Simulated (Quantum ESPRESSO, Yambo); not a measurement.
# Excitons of ZnSe (Stilleite) on ever denser meshes, part 2 of 4

Aim: follow the lowest exciton of ZnSe (Stilleite) as the mesh is refined.

Quantum ESPRESSO 7.5 and Yambo 5.3.0; PBE and many-body steps on it, plane waves. Known limits of the many-body steps: not at the basis limit; no spin-orbit coupling in some runs; coarse k mesh; bindings not settled in the k mesh.

So far. Step 4 (Screening and self-energy, 4×4×4 mesh, 125 bands …): The gap on the mesh goes from 1.29 eV to 2.04 eV, a correction of +0.75 eV. Step 5 (Empty states on the mesh, 4×4×4 mesh, 64 bands): On this mesh the gap is 1.167 eV.

## (7) Excitons

Light makes an electron and a hole together. The Bethe-Salpeter equation adds their screened attraction and their exchange, in a window of bands around the gap.

This step: Bethe-Salpeter equation on PBE with a scissors shift with spin-orbit coupling, plane waves, norm-conserving pseudopotentials.

Contents of bse3.in:

```
optics
bss
bse
em1s
dipoles
rim_cut
RandQpts= 1000000
RandGvec= 1 RL
Chimod= "HARTREE"
BSKmod= "SEX"
BSEmod= "resonant"
BSSmod= "d"
BSENGexx= 20 Ry
BSENGBlk= 4 Ry
% BSEQptR
 1 | 1 |
%
% BSEBands
 39 | 46 |
%
% BEnRange
 0 | 4 | eV
%
% BDmRange
 0.1 | 0.1 | eV
%
BEnSteps= 81
% BLongDir
 1 | 0 | 0 |
%
% BndsRnXs
 27 | 64 |
%
NGsBlkXs= 4 Ry
% LongDrXs
 1 | 1 | 1 |
%
% KfnQP_E
 0.749 | 1.0 | 1.0 |
%
WRbsWF
FFTGvecs= 47 Ry
```

The run is started by

```console
$ OMP_NUM_THREADS=2 mpirun -n 4 yambo -F bse3.in -J bse3 -C bse3 > bse3.log
```

The program printed:

```text
 Yambo, version 5.3.0

 [02] CORE Variables Setup
 =========================

  [... cell, symmetries and grids as in the set-up ...]

  [02.05] Energies & Occupations
  ==============================

  [X] === General ===
  [X] Electronic Temperature                        :  0.000000  0.000000 [eV K]
  [X] Bosonic    Temperature                        :  0.000000  0.000000 [eV K]
  [X] Finite Temperature mode                       : no
  [X] El. density                                   :  0.96675E+24 [cm-3]
  [X] Fermi Level                                   :  8.910224 [eV]

  [X] === Gaps and Widths ===
  [X] Conduction Band Min                           :  1.166889 [eV]
  [X] Valence Band Max                              :  0.000000 [eV]
  [X] Filled Bands                                  :   44
  [X] Empty Bands                                   :   45   64
  [X] Direct Gap                                    :  1.166889 [eV]
  [X] Direct Gap localized at k                     :  1
  [X] Indirect Gap                                  :  1.166889 [eV]
  [X] Indirect Gap between kpts                     :  1  1
  [X] Last valence band width                       :  2.753968 [eV]
  [X] 1st conduction band width                     :  4.094379 [eV]

 [03] Transferred momenta grid and indexing
 ==========================================

 [BZ sampling] Q-grid is User defined and/or read from the database

 IBZ Q-points                                      :   8
 BZ  Q-points                                      :   64

 K/Q-points units:
 rlu = crystal or reduced units; cc = cartesian coordinates; iku = interal k-units

 Q [1]          [rlu]:  0.000000  0.000000  0.000000
 Q [2]          [rlu]:  0.33641E-17  0.33641E-17  0.25000
 Q [3]          [rlu]: -0.67283E-17 -0.67283E-17 -0.50000
 Q [4]          [rlu]: -0.60307E-17  0.25000      0.25000
 Q [5]          [rlu]: -0.10514E-16  0.25000      0.50000
 Q [6]          [rlu]: -0.67283E-17  0.25000     -0.25000
 Q [7]          [rlu]:  0.12061E-16 -0.50000     -0.50000
 Q [8]          [rlu]:  0.250000 -0.500000 -0.250000

  [03.01] X + BSE indexes
  =======================

   [03.01.01] Sigma indexes
   ========================

 [04] Coloumb potential Random Integration (RIM)
 ===============================================

  [04.01] RIM initialization
  ==========================

  * Diagonal components only detected *

  8 x (sBL volume)        :  0.100952 [a.u.]
  sBZ random points       :  1000000
  Points outside the sBZ  :   7968281
  RL volume               :  0.807617 [a.u.]
  Integrated volume       :  0.810832 [a.u.]

  [04.02] RIM integrals
  =====================

  Gamma point sphere radius             :  0.084461 [a.u.]
  Points outside the sphere             :   800476
  [Int_sBZ(q=0) 1/q^2]*(Vol_sBZ)^(-1/3) =:  7.776341
                                 should be <:  7.795600

  Summary of Coulomb integrals for non-metallic bands |Q|[au] RIM/Bare

  Q [1] 0.100000E-4 0.997530 * Q [2] 0.254029 1.068455
  Q [4] 0.293327 1.068048 * Q [6] 0.414827 1.030576
  Q [5] 0.486428 1.023062 * Q [3] 0.508057 1.020719
  Q [7] 0.586654 1.016898 * Q [8] 0.655899 1.013831

 [05] External/Internal QP corrections
 =====================================

 [QP_apply] Action to be applied: USER defined scissor

  [05.01]  QP corrections report
  ==============================

  [K+QP] === General ===
  [K+QP] Electronic Temperature                     :  0.000000  0.000000 [eV K]
  [K+QP] Bosonic    Temperature                     :  0.000000  0.000000 [eV K]
  [K+QP] Finite Temperature mode                    : no
  [K+QP] El. density                                :  0.96675E+24 [cm-3]
  [K+QP] Fermi Level                                :  0.000000 [eV]

  [K+QP] === Gaps and Widths ===
  [K+QP] Conduction Band Min                        :  1.915889 [eV]
  [K+QP] Valence Band Max                           :  0.000000 [eV]
  [K+QP] Filled Bands                               :   44
  [K+QP] Empty Bands                                :   45   64
  [K+QP] Direct Gap                                 :  1.915889 [eV]
  [K+QP] Direct Gap localized at k                  :  1
  [K+QP] Indirect Gap                               :  1.915889 [eV]
  [K+QP] Indirect Gap between kpts                  :  1  1
  [K+QP] Last valence band width                    :  2.753968 [eV]
  [K+QP] 1st conduction band width                  :  4.094379 [eV]

  [coarse-grid] Minimum Bare Gap        [ev]:  1.166889
  [coarse-grid] Minimum Gap Correction  [ev]:  0.749000

  Eqp @ K [1]
  -207.2640 -207.2640 -150.7374 -150.7374 -144.8659 -144.8659 -144.8659 -144.8659
  -125.3348 -125.3348  -81.5722  -81.5722  -78.5074  -78.5074  -78.5074  -78.5074
  -47.51288 -47.51288 -47.51288 -47.51288 -46.62092 -46.62092 -46.61838 -46.61838
  -46.61838 -46.61838 -13.38162 -13.38162  -6.78254  -6.78254  -6.78254  -6.78254
  -6.561452 -6.561451 -6.245564 -6.245563 -6.245562 -6.245562 -0.381702 -0.381702
  -0.604555E-5 -0.602134E-5 -0.599622E-5   0.00000      1.91589      1.91589      6.33642      6.33642
[...]
Eqp @ K [2]
[...]
Eqp @ K [3]
[...]
Eqp @ K [4]
[...]
Eqp @ K [5]
[...]
[... 2 further k-points ...]
  Eqp @ K [8]
[...]
-2.998326 -2.822642 -2.770180 -2.753968  6.010268  6.108554  6.190832  6.262433
    7.55670   7.63239   8.32846   8.35327  12.23939  12.43766  14.41298  14.48269
   14.65576  14.76667  15.30522  15.34702  18.34540  18.37371  19.99262  20.06069

 [06] Dipoles
 ============

  [06.01] Setup: observables and procedures
  =========================================

  [WARNING] [x,Vnl] slows the Dipoles computation. To neglect it rename the ns.kb_pp file

  [WARNING] [r,Vnl^pseudo] included in position and velocity dipoles.

  [WARNING] In case H contains other non local terms, these are neglected

 [07] Static Dielectric Matrix
 =============================

 [WR./bse3//ndb.em1s]------------------------------------------------------------
  Brillouin Zone Q/K grids (IBZ/BZ)                :    8   64    8   64
  RL vectors                                       :  1759 [WF]
  Coulomb cutoff potential                         : none
  Electronic Temperature                           :  0.000000 [K]
  Bosonic    Temperature                           :  0.000000 [K]
  Static diel. fun.  energies                      : Perdew, Burke & Ernzerhof(X)+Perdew, Burke & Ernzerhof(C)
  wavefunctions                                    : Perdew, Burke & Ernzerhof(X)+Perdew, Burke & Ernzerhof(C)
  Global Gauge                                     : length
  X matrix size                                    :   59
  X band range                                     :   27   64
  X e/h energy range                               : -1.000000 -1.000000 [eV]
  X Time ordering                                  : T
  X Hxc Kernel                                     : HARTREE
  X Drude frequency                                :  0.000000  0.000000
  X poles                                          :  100.0000 [o/o]
  RL vectors in the sum                            :  1759
  [r,Vnl] included                                 : yes
  Field direction                                  :  0.577350E-5  0.577350E-5  0.577350E-5
  BZ energy Double Grid                            : no
  BZ energy DbGd points                            : 0
  BZ Q point size factor                           : -1.000000
  X Optical Averaged directions                    : none

 [08] Bethe Salpeter Equation driver
 ===================================

  [08.01] Bethe Salpeter Equation @q1
  ===================================

   [08.01.01] Transition pre-analysis @q1
   ======================================

   [08.01.02] Transition Groups build-up @q1
   =========================================

   [BSK] Transition groups (total):  16
   [BSK] Size (resonant):   768
   [BSK]         (total):   768
   [BSK] N. of matrices :  1

   [08.01.03] Loading Dipoles @q1
   ==============================

   [08.01.04] Independent Particles properties @q1
   ===============================================

   ==========================================================

   [BSE] Exchange components :   531
   [BSE] Correlation components :   59  259

    [08.01.05.01] Screened interaction header I/O
    =============================================

    [08.01.05.02] Main kernel loop
    ==============================

    [08.01.05.03] Wave-Function Phases
    ==================================

    [BSE] WF phases found       :  19.40104 [o/o]

   [08.01.06] BSE solver(s) @q1
   ============================

   [08.01.07] Diago Solver @q1
   ===========================

 [11] Game Over & Game summary
```

This step gave:

* transitions in the window: 768
* direct gap of the transition levels: 1.916 eV
* lowest state: 1.722 eV
* first strong exciton (over a fiftieth of the strongest listed): 1.734 eV
* binding of the lowest state below the direct gap: 0.1944 eV
* Coulomb term of one mesh cell: 0.2077 eV

The binding is 0.94 times the screened Coulomb term of one mesh cell (0.21 eV), so it is not shown settled.

The lowest state lies at 1.722 eV, 0.194 eV under the direct gap.

Lines within 3 meV are set at the lowest of them, and the highest group, which the list may cut short, is left out. Lines of the exciton spectrum (strongest = 100):

```
position (eV)  lines merged  strength, relative
        1.722             5                 0.0
        1.734             3                 100
        2.102             1                 0.0
        2.108             3                  32
        3.519             5                 0.0
        3.551             3                  79
        3.648             3                 0.3
```

Field along x; broadening 0.1 eV; transition window only. Limits: finite bands, cutoff and mesh; coarse k mesh; exciton not shown settled in the k mesh. The ε₂ by photon energy; read off at these points:

| photon energy (eV) | BSE | no electron-hole interaction |
| --- | --- | --- |
| 0.00 | 0.203 | 0.150 |
| 0.15 | 0.235 | 0.170 |
| 0.30 | 0.276 | 0.195 |
| 0.40 | 0.310 | 0.216 |
| 0.55 | 0.377 | 0.255 |
| 0.70 | 0.471 | 0.308 |
| 0.85 | 0.612 | 0.381 |
| 0.95 | 0.75 | 0.448 |
| 1.10 | 1.08 | 0.595 |
| 1.25 | 1.72 | 0.840 |
| 1.40 | 3.25 | 1.30 |
| 1.50 | 5.87 | 1.90 |
| 1.65 | 21.3 | 4.07 |
| 1.75 | 35.2 | 8.47 |
| 1.80 | 25.7 | 13.4 |
| 1.95 | 9.64 | 27.9 |
| 2.05 | 11.8 | 12.1 |
| 2.10 | 13.9 | 8.72 |
| 2.20 | 7.96 | 7.65 |
| 2.35 | 2.93 | 8.06 |
| 2.50 | 1.77 | 2.72 |
| 2.60 | 1.49 | 1.75 |
| 2.75 | 1.38 | 1.20 |
| 2.90 | 1.54 | 1.03 |
| 3.05 | 2.04 | 1.04 |
| 3.15 | 2.75 | 1.13 |
| 3.30 | 5.42 | 1.43 |
| 3.45 | 16.7 | 2.14 |
| 3.55 | 33.3 | 3.16 |
| 3.60 | 30.6 | 4.04 |
| 3.70 | 28.7 | 7.70 |
| 3.75 | 31.2 | 11.6 |
| 3.85 | 21.3 | 24.0 |
| 4.00 | 8.40 | 23.7 |

## (8) Empty states on the mesh, 6×6×6 mesh, 64 bands

This step: Quantum ESPRESSO 7.5; DFT, PBE with spin-orbit coupling, plane waves, norm-conserving pseudopotentials.

Contents of pw.in:

```
&control
  calculation = 'nscf'
  prefix = 'x'
  outdir = 'o'
  pseudo_dir = 'pseudo'
/
&system
  ibrav = 0
  nat = 2
  ntyp = 2
  ecutwfc = 104.0
  nbnd = 64
  force_symmorphic = .true.
  noncolin = .true.
  lspinorb = .true.
/
&electrons
  conv_thr = 1e-9
  electron_maxstep = 80
  diago_full_acc = .true.
  diago_thr_init = 5e-6
/
ATOMIC_SPECIES
  Zn 65.38 Zn.upf
  Se 78.971 Se.upf
CELL_PARAMETERS angstrom
  -0.0000000000 2.8338000000 2.8338000000
  2.8338000000 -0.0000000000 2.8338000000
  2.8338000000 2.8338000000 0.0000000000
ATOMIC_POSITIONS crystal
  Zn 0.0000000000 0.0000000000 0.0000000000
  Se 0.2500000000 0.2500000000 0.2500000000
K_POINTS automatic
  6 6 6 0 0 0
```

The run is started by

```console
$ OMP_NUM_THREADS=1 mpirun -n 8 pw.x -nk 4 -in pw.in > pw.out
```

The program printed:

```text
[banner, memory and clock lines left out]
Program PWSCF v.7.5 starts

     Atomic positions and unit cell read from directory:
     o/x.save/

     Message from routine setup:
     using ibrav=0 with symmetry is DISCOURAGED, use correct ibrav instead

     bravais-lattice index     =            0
     lattice parameter (alat)  =       7.5733  a.u.
     unit-cell volume          =     307.1384 (a.u.)^3
     number of atoms/cell      =            2
     number of atomic types    =            2
     number of electrons       =        44.00
[...]
k = 0.2357 0.2357-0.2357 (  5504 PWs)   bands (ev):

  -198.3538-198.3538-141.8272-141.8272-135.9557-135.9557-135.9557-135.9557
  -116.4246-116.4246 -72.6620 -72.6620 -69.5972 -69.5972 -69.5972 -69.5972
[...]
15.3079  15.3099  16.3610  16.3610  19.2161  19.2161  19.8342  19.8342
    19.8688  19.8769  24.2624  24.2624  26.4280  26.4280  26.5029  26.5055

          k =-0.3536-0.3536 0.3536 (  5480 PWs)   bands (ev):

     [... further k-points ...]

     highest occupied, lowest unoccupied level (ev):     8.9102   10.0771

     XML data file, pseudopotentials, collected wavefunctions
```

Wall time 8.4 s (8 MPI ranks); peak memory 0.66 GiB; 67 s of CPU time.

This step gave:

```yaml
gap: 1.167 eV
k_of_the_valence_top: 0, 0, 0
k_of_the_conduction_bottom: 0, 0, 0
least_direct_gap: 1.167 eV
k_points_computed: 16
lowest_point_of_the_top_converged_band_above_the_valence_top: 12.95 eV
```

On this mesh the gap is 1.167 eV.

## (9) Conversion and set-up

This step: Yambo 5.3.0; conversion and set-up on PBE with spin-orbit coupling, plane waves, norm-conserving pseudopotentials.

The run is started by

```console
$ (cd o/x.save; p2y > p2y.log; mv SAVE ../..); yambo > setup.log
```

The program printed:

```text
 Yambo, version 5.3.0

 [02] CORE Variables Setup
 =========================

  [02.01] Unit cells
  ==================

  Cell kind             :  FCC
  Atoms in the cell     :  Zn  Se
  number of Zn atoms    :  1
  number of Se atoms    :  1

  List of atomic masses
  Mass of Zn    :  65.38000
  Mass of Se    :  78.97100

  List of atomic coordinates    : [cc]
  Zn1       :  0.000000  0.000000  0.000000  order 1
  Se1       :  2.677553  2.677553  2.677553  order 2

  Alat factors          :  5.355106  5.355106  5.355106 [a.u.]
  Direct lattice volume :  307.1384 [a.u.]
[...]
Q [ 1]         [rlu]:  0.000000  0.000000  0.000000
 Q [ 2]         [rlu]:  0.34523E-17  0.34523E-17  0.16667
 Q [ 3]         [rlu]:  0.69045E-17  0.69045E-17  0.33333
[...]
Q [ 8]         [rlu]: -0.67283E-17  0.16667     -0.33333
 Q [ 9]         [rlu]: -0.28048E-17  0.16667     -0.16667
 Q [10]         [rlu]: -0.80409E-17  0.33333      0.33333
     [... 4 further rows ...]
 Q [15]         [rlu]:  0.166667  0.333333 -0.333333
 Q [16]         [rlu]:  0.166667 -0.500000 -0.333333

  [03.01] X indexes
  =================

   [03.01.01] Sigma indexes
   ========================

 [06] Game Over & Game summary
```

(Continued in part 3 of 4.)

[Paths, hosts, dates, memory and timing lines, banners, echoed tables and standing remarks are left out of the program output.]

[Logs are printed without paths, hosts, clocks, repeated set-up lines and the standing remarks that a program may print on its own settings, such as how far it seeks lower states.]

[Runs of the session that timed out or met a known fault of the program may be left out.]

[Hosts, paths, dates, database ids (printed as entryN), source tags and the programs' standing remarks are cut or masked in the printed files.]
